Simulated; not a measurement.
# Quasiparticle gap of BiTeI (P3m1)

Wanted: the gap of BiTeI (P3m1) with a many-body correction, and the time that it takes.

Main program and level: unnamed code; LDA, then G0W0 on it, plane waves, PAW.

**Experimental background.**

- Gap 0.38 eV: onset of interband transitions in optical conductivity (n-type crystal, Fermi level in conduction band); infrared reflectance, Kramers-Kronig; bulk crystal (single crystal, n-type about 5e19 cm-3) (“Temperature dependent infrared spectroscopy of the Rashba spin-splitting semiconductor BiTeI”, 2012, arxiv:1209.1656).

## Step 1: The structure

The structure is trigonal, space group P3m1 (No. 156). Conventional cell: a = 4.339 Å, b = 4.339 Å, c = 6.854 Å, α = 90.00°, β = 90.00°, γ = 120.00°. Bi has 3 Te at 3.02 Å and 3 I at 3.25 Å nearest. Nearest to Te lie 3 Bi at 3.02 Å. I has 3 Bi at 3.25 Å nearest. Farther neighbours and most contacts between anions are not listed.

Geometry: measured lattice cell, ions relaxed with LDA; the structure entry is the Materials Project's. The runs that relaxed it are not among those shown. Spin-orbit coupling is left out unless a step names it.

The logs state that the PAW files were generated under PBE.

## Step 2: Bands along the symmetry lines

Levels along a band path and on the mesh show where this functional puts the band edges.

This step: DFT, LDA, plane waves, PAW; PAW set soft_1.

The input, input.yaml:

```yaml
crystal:
  lattice:
    - [4.3391, 0.0, 0.0]
    - [-2.16955, 3.757771, 0.0]
    - [0.0, 0.0, 6.854]
  atoms:
    - { symbol: Bi, position: [0.0, 0.0, 0.921036962] }
    - { symbol: Te, position: [0.6666666667, 0.3333333333, 0.6749445751] }
    - { symbol: I, position: [0.3333333333, 0.6666666667, 0.2233184529] }
kpoints:
  mp_grid: { grid: [6, 6, 4] }
  band_path:
    path:
      - [[0.0, 0.0, 0.0], [0.49999999, 1.0e-08, 0.0], [0.33333333, 0.33333335, 0.0], [0.0, 0.0, 0.0], [0.0, 0.0, 0.5], [0.49999999, 1.0e-08, 0.5], [0.33333333, 0.33333335, 0.5], [0.0, 0.0, 0.5]]
      - [[0.49999999, 1.0e-08, 0.5], [0.49999999, 1.0e-08, 0.0]]
      - [[0.33333333, 0.33333335, 0.5], [0.33333333, 0.33333335, 0.0]]
    npoints: 10
hamiltonian:
  xc: lda
  pseudopotentials: { kind: paw, paw: { folder: soft_1 }, xc_functional: pbe }
scf:
  occupations: { method: fermi_dirac, width: 0.02 }
  n_extra_bands: 5
output:
  eigenvalues: true
  write_density: true
  write_potential: true
  elf: true
  volumetric_format: npy
```

Run with:

```bash
$ dft run input.yaml --threads 3 --pin off --max-ram 92160MiB --backend cuda --events-out ev --progress --plain --runs-dir out --devices 1 --max-vram 13GiB
```

Numbers of over 12 decimals in the logs are rounded to 6 here.

Output:

```text
scf.n_extra_bands = 5 over 24 filled bands (N_el = 48.0): the run solves 29 bands
GPUs: using 1 of 1 available (devices: 1).
Engine: dft, x86_64-unknown-linux-gnu
Pseudopotentials: kind: paw
Pseudopotential: Bi, paw, valence charge 15, recommended cutoff 420 eV (normal), soft_1/Bi.paw
Pseudopotential: Te, paw, valence charge 16, recommended cutoff 420 eV (normal), soft_1/Te.paw
Pseudopotential: I, paw, valence charge 17, recommended cutoff 420 eV (normal), soft_1/I.paw
Functional definition: SPW92
  exchange = slater_x
  correlation = pw_c
device memory: the entry about to start is reckoned to put 1.4 GiB on a device that reports 56.0 GiB free (of which the cap on the GPU budget leaves the run 13.0 GiB)
GPU FFT provider: cuFFT
GPU libraries: cuBLAS 13.8.2, cuFFT 12.4.0, cuSOLVER 12.3.4
Crystal: 3 atoms, lattice volume = 111.757 Å³
Basis set: ecut = 420 eV, 2213 PW (Γ)
Bands: 29, of which v1, the nominal top of the filled ones, is band 24 counted from 1 (23 counted from 0)
Symmetry: 6 space group operations
Space group: P3m1 (ITA 156), of the structure as read, at distance tolerance 4.8e-5 Å
k-points: 24 of 144 (time reversal used)
Non-local potential: Bi, projectors of the file, l = 0: 2, l = 1: 2, l = 2: 2, l = 3: 1
Non-local potential: Te, projectors of the file, l = 0: 2, l = 1: 2, l = 2: 2, l = 3: 1
Non-local potential: I, projectors of the file, l = 0: 2, l = 1: 2, l = 2: 2, l = 3: 1
PAW form: soft (Blöchl's): semilocal exchange-correlation on the pseudo side does not see the compensation charge
PAW frozen core: Bi, regenerated for the run's functional, and the local potential with it (the file was generated under x = pbe(κ = 0.804, μ = 0.219515), c = pbe(β = 0.066725))
PAW frozen core: Te, regenerated for the run's functional, and the local potential with it (the file was generated under x = pbe(κ = 0.804, μ = 0.219515), c = pbe(β = 0.066725))
PAW frozen core: I, regenerated for the run's functional, and the local potential with it (the file was generated under x = pbe(κ = 0.804, μ = 0.219515), c = pbe(β = 0.066725))
PAW one-centre angular grid: Bi, 590 points (default); XC on 64 Gauss nodes
PAW one-centre angular grid: Te, 590 points (default); XC on 64 Gauss nodes
PAW one-centre angular grid: I, 590 points (default); XC on 64 Gauss nodes
Initial density: superposition of atomic densities (chi_scale 0.1, normalization cell, long waves kept (reshape's long-wave potential 0.16 eV rms))
Initial wavefunctions: pseudopotential atomic-orbital guess
GPU buffer pool allocated for 43200 grid points (all kernels)
GPU transforms: local potential and band sums: pruned to the plane-wave sphere, on 30×30×45
Functional: x = slater, c = lda
SCF iter   1: F=—  HF=-26274.074732 eV  |F-HF|=—  |Δ(HF+E_count)|=         —  Δρ=4.55e-2  dr2=1.19e1  ethr=3.10e-3  ⟨swp⟩=10.3  Hψ=3859  notcnv=0
preconditioner: auto → Resta (q_TF=auto, 2.370 Å⁻¹)  ε∞=3.8  [insulator: Δε(μ)=1.020 eV  Ē_g=8.839 eV  σ=0.020 eV  W_gap=1.00  n_scr=22 (ndim 8)  ℏωp=14.9 eV  f_vac=0.036  D(μ)=0.00/eV (n_scr^D=0)  ε∞_Penn≈3.8]
SCF iter   2: F=—  HF=-26272.026522 eV  |F-HF|=—  |Δ(HF+E_count)|=    2.05e0  Δρ=1.09e-2  dr2=1.19e-1  ethr=3.10e-3  ⟨swp⟩=5.2  Hψ=1826  notcnv=0
SCF iter   3: F=—  HF=-26272.030724 eV  |F-HF|=—  |Δ(HF+E_count)|=   4.20e-3  Δρ=6.33e-3  dr2=3.83e-2  ethr=2.47e-4  ⟨swp⟩=2.4  Hψ=1305  notcnv=0  defer=24
SCF iter   4: F=—  HF=-26272.036940 eV  |F-HF|=—  |Δ(HF+E_count)|=   6.22e-3  Δρ=7.57e-4  dr2=7.51e-4  ethr=7.98e-5  ⟨swp⟩=3.0  Hψ=1039  notcnv=0  defer=24
SCF iter   5: F=—  HF=-26272.036943 eV  |F-HF|=—  |Δ(HF+E_count)|=   2.97e-6  Δρ=2.07e-4  dr2=9.15e-5  ethr=1.56e-6  ⟨swp⟩=2.2  Hψ=1155  notcnv=0  defer=24
SCF iter   6: F=—  HF=-26272.037096 eV  |F-HF|=—  |Δ(HF+E_count)|=   1.54e-4  Δρ=4.76e-5  dr2=7.12e-6  ethr=1.91e-7  ⟨swp⟩=2.0  Hψ=900  notcnv=0  defer=24
SCF iter   7: F=—  HF=-26272.037097 eV  |F-HF|=—  |Δ(HF+E_count)|=   6.89e-7  Δρ=1.84e-5  dr2=1.33e-6  ethr=1.48e-8  ⟨swp⟩=2.2  Hψ=912  notcnv=0  defer=24
SCF iter   8: F=-26272.037097 eV  HF=-26272.037097 eV  |F-HF|=3.10e-8  |Δ(HF+E_count)|=   8.33e-8  Δρ=6.13e-6  dr2=1.00e-7  ethr=2.08e-10  ⟨swp⟩=9.8  Hψ=3201  notcnv=0
SCF 1 converged in 8 iterations: F = -26272.037097 eV  dr2 = 1.00e-7
  greatest PAW one-centre occupation: 0.999 electrons in one spin orbital (limit 2), on the I atom at site 2 (counted from 0), in its partial waves of l = 2
device memory: the entry about to start is reckoned to put 1.5 GiB on a device that reports 60.4 GiB free (of which the cap on the GPU budget leaves the run 13.0 GiB)
NSCF: frozen V_eff on 93 k-points
SCF converged after 8 iterations
Free energy (F): -26272.037097 eV
Harris-Foulkes:  -26272.037097 eV  (|F-HF|=3.10e-8)
Internal energy: -26272.037097 eV  (E = F + TS)
E sigma→0 (E₀):  -26272.037097 eV
Fermi energy:    7.598659 eV
--- Per-component energies (eV) ---
  E_band       = -782.182659
  E_kinetic    = 586.104887
  E_local      = -5366.486043  (includes V_loc(G=0)·N_el)
  E_nonlocal   = 605.248739
  E_hartree    = 2381.282061
  E_xc         = -381.072979
  E_vxc        = -346.267664  (∫ρ·V_xc dr)
  E_paw        = -19495.473906  (= ΣΔE_a)
  E_vpaw       = -1023.341071  (= ΣTr[D̂ρ^β])
  E_aug_tail   = -0.002174  (compensation charges beyond the density's cutoff)
  E_ewald      = -4603.092693
  E_core_change = 1.455012  (= ΣΔE_core)
  E_smearing   = -0.000000  (= −TS)
  E_closure    = -0.000000  (closes the sum)
  Σ components = -26272.037097   (vs F -26272.037097, Δ=0.00e0)
--- Band table (eV; the first three rows and the last of 24) ---
  k-point 0: bands = [... 20 lower, 5.7100, 6.1979, 6.1979, 6.2758, 8.6017, 9.1440, 9.1440, 12.9338, ... 1 higher]
  k-point 1: bands = [... 20 lower, 5.6506, 6.3144, 6.3144, 6.6821, 8.3961, 9.0008, 9.0008, 12.7511, ... 1 higher]
  k-point 2: bands = [... 20 lower, 5.6059, 6.4215, 6.4215, 7.0358, 8.1502, 8.8579, 8.8579, 12.4895, ... 1 higher]
  k-point 23: bands = [... 20 lower, 3.3695, 6.0452, 6.2721, 6.6014, 8.9987, 9.4972, 9.9593, 13.6489, ... 1 higher]
```

Wall time 10 s (1 × NVIDIA H100 80GB HBM3 (shared by 6 runs) with 3 threads of AMD EPYC 7R13 (Zen 3), shared host); peak memory 0.94 GiB; 7.1 s of CPU time.

Reading the cycles: dr2 is the Hartree energy of the density residual (eV), the measure of convergence; HF is the Harris–Foulkes estimate of the energy, which meets the free energy F at convergence.

Numbers from this step:

* filled bands: 24
* gap: 1.072 eV
* valence top at: k = (0.033, 0.033, 0.500)
* conduction bottom at: A
* least direct gap: 1.114 eV

Over mesh and path the gap is 1.072 eV, from k = (0.033, 0.033, 0.500) to k = (0.000, 0.000, 0.500). The least direct gap found is 1.114 eV, at k = (0.000, 0.000, 0.500). On the 6×6×4 mesh alone the same run gives 1.114 eV, so that mesh misses an edge of LDA: 1.114 − 1.072 = +0.042 eV.

Electronic bands along the path, in eV, zero at the top of the highest nominally filled band:

```
    point  band 21  band 22  band 23  band 24  band 25  band 26  band 27  band 28
        Γ    -1.37    -0.88    -0.88    -0.80     1.52     2.07     2.07     5.86
  halfway    -2.26    -1.03    -0.74    -0.39     1.64     2.43     2.81     4.89
        M    -2.77    -2.39    -0.86    -0.51     1.54     2.53     3.97     4.08
  halfway    -3.02    -2.21    -1.73    -0.88     2.62     2.97     3.95     4.75
        K    -3.13    -2.27    -2.11    -1.43     3.41     3.75     3.84     5.95
  halfway    -1.96    -1.65    -0.85    -0.57     2.31     2.58     2.74     5.28
        Γ    -1.37    -0.88    -0.88    -0.80     1.52     2.07     2.07     5.86
  halfway    -1.43    -0.76    -0.76    -0.40     1.32     1.92     1.92     5.67
        A    -1.47    -0.66    -0.66    -0.04     1.07     1.78     1.78     5.41
  halfway    -2.08    -1.74    -1.10    -0.84     2.26     2.72     3.15     5.11
        L    -2.55    -1.83    -1.38    -1.09     2.21     2.47     3.22     4.82
  halfway    -3.00    -1.21    -0.98    -0.89     2.20     2.59     2.83     5.42
        H    -3.71    -1.03    -0.81    -0.48     1.92     2.42     2.88     6.57
  halfway    -2.41    -1.58    -1.45    -0.26     1.95     3.03     3.17     5.23
        A    -1.47    -0.66    -0.66    -0.04     1.07     1.78     1.78     5.41
jump to L    -2.55    -1.83    -1.38    -1.09     2.21     2.47     3.22     4.82
  halfway    -2.68    -1.77    -1.12    -1.10     2.03     2.87     3.07     4.45
        M    -2.77    -2.39    -0.86    -0.51     1.54     2.53     3.97     4.08
jump to H    -3.71    -1.03    -0.81    -0.48     1.92     2.42     2.88     6.57
  halfway    -3.53    -1.66    -1.43    -0.96     2.68     3.10     3.38     6.19
        K    -3.13    -2.27    -2.11    -1.43     3.41     3.75     3.84     5.95
```

Valence density in the ac plane at fractional y = 0.000, with atoms of Bi within 0.2 Å of it. It is the smooth field of the valence electrons, not physical close to the nuclei.

Values in e/Å³, 22 rows by 14 columns, each cell a mean:
```
6.8 5.2 2.4 0.7 0.2 0.1 0.1 0.1 0.1 0.1 0.3 1.1 3.4 5.9
8.1 6.1 2.8 0.8 0.2 0.1 0.1 0.1 0.1 0.1 0.4 1.3 4.0 6.9
6.3 4.7 2.1 0.7 0.2 0.1 0.1 0.1 0.1 0.2 0.3 1.0 3.1 5.4
3.1 2.3 1.0 0.4 0.2 0.1 0.1 0.1 0.1 0.2 0.3 0.5 1.5 2.6
0.9 0.7 0.4 0.2 0.2 0.2 0.2 0.2 0.2 0.2 0.2 0.3 0.5 0.8
0.2 0.2 0.2 0.2 0.2 0.2 0.2 0.2 0.2 0.2 0.2 0.2 0.2 0.2
0.1 0.1 0.1 0.1 0.2 0.2 0.3 0.3 0.2 0.2 0.1 0.1 0.1 0.1
0.0 0.1 0.1 0.1 0.1 0.2 0.2 0.3 0.2 0.2 0.1 0.1 0.1 0.0
0.0 0.0 0.0 0.1 0.1 0.1 0.2 0.2 0.2 0.1 0.1 0.1 0.0 0.0
0.0 0.0 0.0 0.0 0.1 0.1 0.1 0.1 0.1 0.1 0.1 0.0 0.0 0.0
0.0 0.0 0.0 0.0 0.0 0.1 0.1 0.1 0.1 0.1 0.0 0.0 0.0 0.0
0.0 0.0 0.0 0.0 0.0 0.0 0.1 0.1 0.1 0.0 0.0 0.0 0.0 0.0
0.0 0.0 0.0 0.0 0.0 0.1 0.1 0.1 0.1 0.0 0.0 0.0 0.0 0.0
0.0 0.0 0.0 0.0 0.1 0.1 0.1 0.1 0.1 0.1 0.0 0.0 0.0 0.0
0.0 0.0 0.0 0.0 0.1 0.1 0.2 0.2 0.1 0.1 0.1 0.0 0.0 0.0
0.0 0.0 0.0 0.1 0.1 0.2 0.2 0.3 0.2 0.2 0.1 0.1 0.0 0.0
0.0 0.0 0.0 0.1 0.1 0.2 0.3 0.3 0.3 0.2 0.1 0.1 0.0 0.0
0.0 0.1 0.1 0.1 0.1 0.2 0.3 0.3 0.3 0.2 0.1 0.1 0.1 0.1
0.1 0.1 0.1 0.1 0.1 0.2 0.2 0.2 0.2 0.2 0.1 0.1 0.1 0.1
0.3 0.3 0.2 0.1 0.1 0.1 0.2 0.2 0.1 0.1 0.1 0.2 0.2 0.3
1.2 0.9 0.5 0.2 0.1 0.1 0.1 0.1 0.1 0.1 0.2 0.3 0.6 1.0
3.4 2.6 1.1 0.4 0.2 0.1 0.1 0.1 0.1 0.1 0.2 0.6 1.6 2.9
```
Columns run along a (4.3 Å), rows up along c (6.9 Å). Atoms in or near the plane, at fractional coordinates: Bi at (0.00, 0.92).

ELF in the ac plane at fractional y = 0.000, with atoms of Bi within 0.2 Å of it. It is the smooth field of the valence electrons, not physical close to the nuclei.

Values, 22 rows by 14 columns, each cell a mean:
```
0.15 0.19 0.38 0.43 0.32 0.16 0.09 0.08 0.11 0.22 0.37 0.44 0.30 0.15
0.26 0.16 0.34 0.42 0.34 0.20 0.13 0.11 0.14 0.25 0.38 0.42 0.25 0.16
0.16 0.21 0.37 0.40 0.33 0.26 0.24 0.24 0.25 0.29 0.35 0.41 0.31 0.18
0.31 0.36 0.40 0.36 0.34 0.37 0.42 0.43 0.40 0.36 0.34 0.37 0.39 0.34
0.40 0.38 0.34 0.34 0.40 0.50 0.55 0.56 0.54 0.46 0.37 0.33 0.36 0.39
0.28 0.27 0.27 0.34 0.48 0.59 0.61 0.61 0.61 0.56 0.43 0.30 0.27 0.27
0.16 0.17 0.22 0.35 0.53 0.62 0.62 0.62 0.63 0.60 0.47 0.29 0.19 0.17
0.08 0.10 0.17 0.34 0.53 0.63 0.64 0.64 0.64 0.61 0.47 0.27 0.13 0.09
0.04 0.06 0.13 0.29 0.48 0.61 0.65 0.65 0.64 0.57 0.41 0.22 0.09 0.05
0.02 0.03 0.08 0.19 0.34 0.48 0.55 0.57 0.53 0.44 0.29 0.14 0.06 0.03
0.01 0.02 0.03 0.08 0.14 0.20 0.25 0.26 0.23 0.18 0.11 0.06 0.03 0.01
0.01 0.01 0.02 0.03 0.05 0.07 0.09 0.09 0.08 0.07 0.05 0.03 0.01 0.01
0.01 0.01 0.02 0.04 0.07 0.11 0.13 0.14 0.13 0.10 0.06 0.03 0.01 0.01
0.01 0.01 0.04 0.12 0.23 0.34 0.40 0.42 0.39 0.30 0.19 0.08 0.03 0.01
0.01 0.02 0.08 0.24 0.45 0.60 0.67 0.68 0.65 0.56 0.38 0.17 0.05 0.02
0.02 0.03 0.11 0.33 0.58 0.71 0.74 0.75 0.74 0.68 0.50 0.24 0.07 0.03
0.03 0.04 0.12 0.34 0.60 0.73 0.75 0.75 0.75 0.70 0.52 0.25 0.08 0.04
0.08 0.08 0.12 0.28 0.54 0.70 0.74 0.74 0.73 0.66 0.45 0.21 0.09 0.08
0.23 0.20 0.16 0.22 0.40 0.61 0.70 0.71 0.68 0.54 0.33 0.18 0.17 0.21
0.41 0.37 0.29 0.22 0.26 0.42 0.55 0.59 0.52 0.35 0.23 0.24 0.33 0.39
0.45 0.46 0.42 0.31 0.22 0.23 0.30 0.33 0.27 0.21 0.24 0.36 0.44 0.46
0.30 0.37 0.45 0.40 0.26 0.15 0.14 0.14 0.14 0.18 0.31 0.43 0.43 0.34
```
Columns run along a (4.3 Å), rows up along c (6.9 Å). Atoms in or near the plane, at fractional coordinates: Bi at (0.00, 0.92).

(Part 1 of 3 ends here.)

[Paths, hosts, dates, memory and timing lines, banners, echoed tables and standing remarks are left out of the program output.]

[Logs are printed without paths, hosts, clocks, repeated set-up lines and the standing remarks that a program may print on its own settings, such as how far it seeks lower states.]

[Runs of the session that timed out or met a known fault of the program may be left out.]

[Cells called generated may have been cut or substituted from an entry of the Crystallography Open Database or the Materials Project.]

[Hosts, paths, dates, database ids (printed as entryN), source tags and the programs' standing remarks are cut or masked in the printed files.]

[Where an RPA ε∞ is given, it is that of the G0W0 mesh and is not shown converged in it. Names of k-points follow the symmetry that the program found, which can be lower than the space group named. Band edges on a path are those of the sampled points; other points can move an edge, and change direct to indirect where valleys lie close.]

[Hybrid gaps are those of their k-mesh and are not shown converged in it.]
